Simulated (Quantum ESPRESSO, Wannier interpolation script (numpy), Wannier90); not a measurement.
# Turning the moments of VRu, part 2 of 2

Aim: see how the Hall vector of VRu follows the direction of the moments.

Quantum ESPRESSO and Wannier90; PBE, plane waves, spinors with spin–orbit coupling; Wannier interpolation.

So far. Step 6 (Berry-phase sums): On the meshes from coarse to fine the spin Hall component z:xy at 200 K reads 15, 14 and 18 (hbar/e) S/cm. The value is small, and the last step changes it by about 4. Step 7 (SCF on spinors, Quantum ESPRESSO): The largest moment ends at 0.52 μB, far under the largest typed one.

### 8. Wannier90

Level of this step: PBE plane-wave DFT on spinors with spin-orbit coupling, PseudoDojo norm-conserving fully relativistic potentials; Wannier functions (Wannier90).

Wannier90 is run for this member, with no localisation steps.

Contents of w.win:

```
num_wann = 36
num_bands = 74
exclude_bands = 1-16
dis_win_max = 68.01
dis_froz_max = 24.15
dis_num_iter = 100
dis_conv_tol = 1e-7
dis_mix_ratio = 0.8
num_iter = 0
conv_tol = 1e-6
conv_window = 4
num_print_cycles = 50
guiding_centres = true
spinors = true
spn_formatted = true
write_u_matrices = true
begin projections
f=0.500000,0.500000,0.500000:s;p;d
f=0.000000,0.000000,0.000000:s;p;d
end projections
begin unit_cell_cart
ang
 2.99000000 0.00000000 0.00000000
 0.00000000 2.99000000 0.00000000
 0.00000000 0.00000000 2.99000000
end unit_cell_cart
begin atoms_frac
V 0.50000000 0.50000000 0.50000000
Ru 0.00000000 0.00000000 0.00000000
end atoms_frac
mp_grid = 5 5 5
begin kpoints
 0.0000000000 0.0000000000 0.0000000000
 0.0000000000 0.0000000000 0.2000000000
 0.0000000000 0.0000000000 0.4000000000
 ... (the rest of the uniform mesh)
end kpoints
```

The run is started by

```sh
$ OMP_NUM_THREADS=1 mpirun -n 8 wannier90.x w > wannier90.out
```

The log of the run:

```text
[excerpt: banners, tables of k-points and intermediate centres left out]
                                    SYSTEM
                                    ------
                              Lattice Vectors (Ang)
                    a_1     2.990000   0.000000   0.000000
                    a_2     0.000000   2.990000   0.000000
                    a_3     0.000000   0.000000   2.990000
                   Unit Cell Volume:      26.73090  (Ang^3)
                        Reciprocal-Space Vectors (Ang^-1)
                    b_1     2.101400   0.000000   0.000000
[...]
 All done: wannier90 exiting
```

Numbers from this step:

| Quantity | Value |
| --- | --- |
| gauge-invariant spread | 26.14 Å² |
| diagonal spread | 1.60e-4 Å² |
| off-diagonal spread | 19.16 Å² |
| total spread | 45.31 Å² |

Interpolated by postw90 (geninterp) along a path through the zone, the model misses the run's bands near the Fermi energy by 11 meV r.m.s. (80 meV at most).

### 9. Berry-phase sums

The same sums are made on Wannier90's model.

Contents of berry.in:

```
seed = w
model = wannier90
reduce_mesh = true
fermi_energy = 21.15076
temperature = 200
threads = 8
electrons = 13
moments = 0.301 0.301 0.301  -0.044 -0.044 -0.044
meshes = 35 35 35  70 70 70  105 105 105
outer_window = 12.89 68.01
frozen_window = 12.89 24.15
broadening = 0.2
plane = -0.5 -0.0 -0.5  1 0 0  0 0 1
plane_points = 61
node_window = 0.2
node_mesh = 14
```

The run is started by

```sh
$ python berry.py berry.in
```

The log of the run:

```text
Wannier interpolation of Berry-phase quantities

 bands 74, functions 36, k-points 125 (5 5 5), neighbours 6
 states in the outer window: 68 to 73; frozen: 20 to 22
 subspace: Omega_I = 26.1428 A^2 [...]; least singular value of the projections 1.14e-01; [...]; share on the trial orbitals 0.9897
 total spread 45.3070 A^2
   n      centre (A)                     spread (A^2)
   1    1.4950    1.4950    1.4950     1.8860
   2    1.4950    1.4950    1.4950     1.9102
   3    1.4950    1.4950    1.4950     1.8156
   4    1.4950    1.4950    1.4950     1.8330
   5    1.4950    1.4950    1.4950     1.8157
   6    1.4950    1.4950    1.4950     1.8329
[...]
sums are averaged over 12 operations of the point group (6 with time reversal)
 Fermi level of the model for 13 electrons at 200 K: 21.1715 eV (+21 meV from the typed one)
 model ready after 10 s

 anomalous Hall conductivity at the Fermi level (S/cm)
   mesh            T = 0: yz          zx          xy    |  T: yz          zx          xy       seconds   points summed
   35   35   35        -76.9       -76.9       -76.9  |      -142.2      -142.2      -142.2      15.3     42875
   70   70   70       -148.1      -148.1      -148.1  |      -159.6      -159.6      -159.6      13.0     36000
  105  105  105        -19.9       -19.9       -19.9  |      -171.7      -171.7      -171.7      40.1    111375
 mesh 35 35 35: spin Hall z:xy x:yz y:zx    -205.0    -205.0    -205.0; orbital    4475.9    4475.9    4475.9; Nernst  -0.760  -0.760  -0.760
 mesh 70 70 70: spin Hall z:xy x:yz y:zx    -231.0    -231.0    -231.0; orbital    4478.2    4478.2    4478.2; Nernst  -0.880  -0.880  -0.880
 mesh 105 105 105: spin Hall z:xy x:yz y:zx    -211.5    -211.5    -211.5; orbital    4484.7    4484.7    4484.7; Nernst  -0.788  -0.788  -0.788
 largest part removed by the averaging on the shifted mesh 35 35 35 (noise of model and mesh): ahc 60, shc 89, ohc 38

 at the Fermi level, T = 200 K: states below 13.000, density of states 2.684 /eV a cell
 anomalous Nernst conductivity yz zx xy (A/(m K)):    -0.788    -0.788    -0.788
 plasma energies xx yy zz (eV):    6.240    6.240    6.240
 spin moment of the model (muB):    0.330    0.330    0.330
 orbital moment about the atoms (muB):  -0.0057  -0.0057  -0.0057
 spin Hall conductivity ((hbar/e) S/cm); rows current, columns field
   x         0.0      102.5     -102.5
           -82.2       33.3     -211.5
            82.2      211.5      -33.3
   y       -33.3       82.2      211.5
          -102.5        0.0      102.5
          -211.5      -82.2       33.3
   z        33.3     -211.5      -82.2
           211.5      -33.3       82.2
           102.5     -102.5        0.0
 orbital (atom-centred) Hall conductivity ((hbar/e) S/cm); rows current, columns field
   x         0.0       32.5      -32.5
           -10.6        8.7     4484.7
            10.6    -4484.7       -8.7
   y        -8.7       10.6    -4484.7
           -32.5        0.0       32.5
          4484.7      -10.6        8.7
   z         8.7     4484.7      -10.6
         -4484.7       -8.7       10.6
            32.5      -32.5        0.0
[...]
curvature map on 61 x 61 points: largest |Omega| x y z (A^2)      427.0      125.9      427.0

 touching points of neighbouring bands within 0.2 eV: 40 found (14 s; the search isn't exhaustive)
    k (fractional)              lower band  E-EF (eV)  Chern number
   0.0875   0.0875  -0.4114       16       0.183 line or unresolved
  -0.4114   0.0875   0.0875       16       0.183 line or unresolved
   0.0875  -0.4114   0.0875       16       0.183 line or unresolved
  -0.4753   0.0285  -0.4753        9      -0.021 line or unresolved
   0.0285  -0.4753  -0.4753        9      -0.021 line or unresolved
  -0.4753  -0.4753   0.0285        9      -0.021 line or unresolved
  -0.2213   0.1072  -0.4998       13      -0.197       -1
   0.1072  -0.4998  -0.2213       13      -0.197 line or unresolved
   0.1072  -0.2213  -0.4998       13      -0.197       -1
  -0.2213  -0.4998   0.1072       13      -0.197 line or unresolved
  -0.4998   0.1072  -0.2213       13      -0.197 line or unresolved
  -0.4998  -0.2213   0.1072       13      -0.197 line or unresolved
   0.1463   0.3757  -0.0084       16       0.158 line or unresolved
   0.1463  -0.0084   0.3757       16       0.158 line or unresolved
   0.3757  -0.0084   0.1463       16       0.158 line or unresolved
  -0.0084   0.3757   0.1463       16       0.158 line or unresolved
   0.3757   0.1463  -0.0084       16       0.158 line or unresolved
  -0.0084   0.1463   0.3757       16       0.158 line or unresolved
   0.0440   0.2468  -0.2954       14       0.132 line or unresolved
  -0.2954   0.0440   0.2468       14       0.132 line or unresolved
  -0.2954   0.2468   0.0440       14       0.132 line or unresolved
   0.0440  -0.2954   0.2468       14       0.132 line or unresolved
   0.2468  -0.2954   0.0440       14       0.132 line or unresolved
   0.2468   0.0440  -0.2954       14       0.132 line or unresolved
  -0.2994   0.2501   0.0490       14       0.140 line or unresolved
   0.0490  -0.2994   0.2501       14       0.140 line or unresolved
   0.2501  -0.2994   0.0490       14       0.140 line or unresolved
   0.2501   0.0490  -0.2994       14       0.140 line or unresolved
  -0.2994   0.0490   0.2501       14       0.140 line or unresolved
   0.0490   0.2501  -0.2994       14       0.140 line or unresolved
   0.1732   0.0003   0.1732       13       0.152 line or unresolved
   0.0003   0.1732   0.1732       13       0.152 line or unresolved
   0.1732   0.1732   0.0003       13       0.152 line or unresolved
   0.3340  -0.1671  -0.0557       14      -0.149 line or unresolved
  -0.1671   0.3340  -0.0557       14      -0.149 line or unresolved
  -0.0557   0.3340  -0.1671       14      -0.149 line or unresolved
  -0.1671  -0.0557   0.3340       14      -0.149 line or unresolved
  -0.0557  -0.1671   0.3340       14      -0.149 line or unresolved
   0.3340  -0.0557  -0.1671       14      -0.149 line or unresolved
  -0.0284  -0.2549  -0.2549       14       0.158 line or unresolved

 done after 100 s
```

The job ended after 1.7 min (8 threads; peak memory 0.61 GiB; 10 min of CPU time).

Counting electrons on the dense mesh moves the Fermi energy by +21 meV from the typed one; the mesh and smearing of the self-consistent run and the miss of the model all enter. All sums of the script use the moved value.

The model follows the run's bands within 1.5 eV of the Fermi energy to 11 meV r.m.s. and 80 meV at worst, inside the 50 and 400 meV that were set as limits.

On the meshes from coarse to fine the Hall conductivity along the spin axis at 200 K reads -246, -276 and -297 S/cm. The last step changes it by about 7 %, in the same direction as the step before and not much less, so it is still drifting.

T = 200 K, mesh [105, 105, 105]. Table of anomalous Hall conductivity, yz = zx = xy by shift of the Fermi energy, zero at the neutral filling:

shift of the Fermi energy (eV), anomalous Hall conductivity, yz = zx = xy (S/cm) and a bar from the least value:
```
    -1.50         30 ##################
    -1.40          1 #################
    -1.30          0 #################
    -1.20         16 ##################
    -1.10          2 #################
    -1.00        -11 ################
    -0.90          0 #################
    -0.80         -3 #################
    -0.65         45 ###################
    -0.55         73 #####################
    -0.45         58 ####################
    -0.35         84 #####################
    -0.25        -55 ##############
    -0.15       -207 #######
    -0.05       -279 ###
     0.00       -172 ########
     0.05       -122 ###########
     0.15       -133 ##########
     0.25        -41 ###############
     0.35        194 ###########################
     0.45        -19 ################
     0.55       -337 
     0.65        -19 ################
     0.80        248 #############################
     0.90        210 ############################
     1.00       -326 #
     1.10          8 #################
     1.20        259 ##############################
     1.30         88 #####################
     1.40        -95 ############
     1.50        -39 ###############
```

### 10. Trends

| run | Hall conductivity along the spin axis (S/cm) | miss along the path near the Fermi energy, r.m.s. (eV) | Hall vector (S/cm) | core-minutes |
| --- | --- | --- | --- | --- |
| spin along (0.00, 0.00, 1.00) | -292 | 0.0108 | (0, 0, -292) | 26 |
| spin along (0.58, 0.58, 0.58) | -297 | 0.0111 | (-172, -172, -172) | 28 |

### 11. Outcome

```
Hall conductivity along the spin axis, spin along (0.00, 0.00, 1.00) : -292 S/cm, in doubt
Hall conductivity along the spin axis, spin along (0.58, 0.58, 0.58) : -297 S/cm
```

In words: The part along the spin axis is -292 and -297 S/cm for the axes in turn; the spread, 5, is no larger than the last mesh step of the sums (45), so no anisotropy is resolved. In doubt for spin along (0.00, 0.00, 1.00): the Hall value (not converged in the mesh) and the spin Hall value (on the coarsest mesh the averaging over the point group removed a part that isn't small against it). The core-minutes count the non-self-consistent and interface steps too, which are shown for the first run alone, but not the run along the path. The free energies of the axes agree within 0.05 meV a cell, too close to name an easy axis. Only the intrinsic part is computed; wherever there are carriers, scattering adds side-jump and skew parts of either sign. The moments ended far under the typed ones, so the state and its Hall response may hang strongly on the settings.

[Logs and program files are shortened in this print: banners, set-up blocks, solver, clock and traceback lines can be left out without a mark of their own.]

[Logs are printed without paths, hosts, clocks, repeated set-up lines and the standing remarks that a program may print on its own settings, such as how far it seeks lower states.]

[Hosts, paths, dates, database ids (printed as entryN), source tags and the programs' standing remarks are cut or masked in the printed files.]

[Where a cell is said to come from a database of computed structures, the database is the Materials Project.]

[Lattice constants of own cells that a recipe calls measured were typed without a cited source.]

[This study's Quantum ESPRESSO runs used version 7.5.]
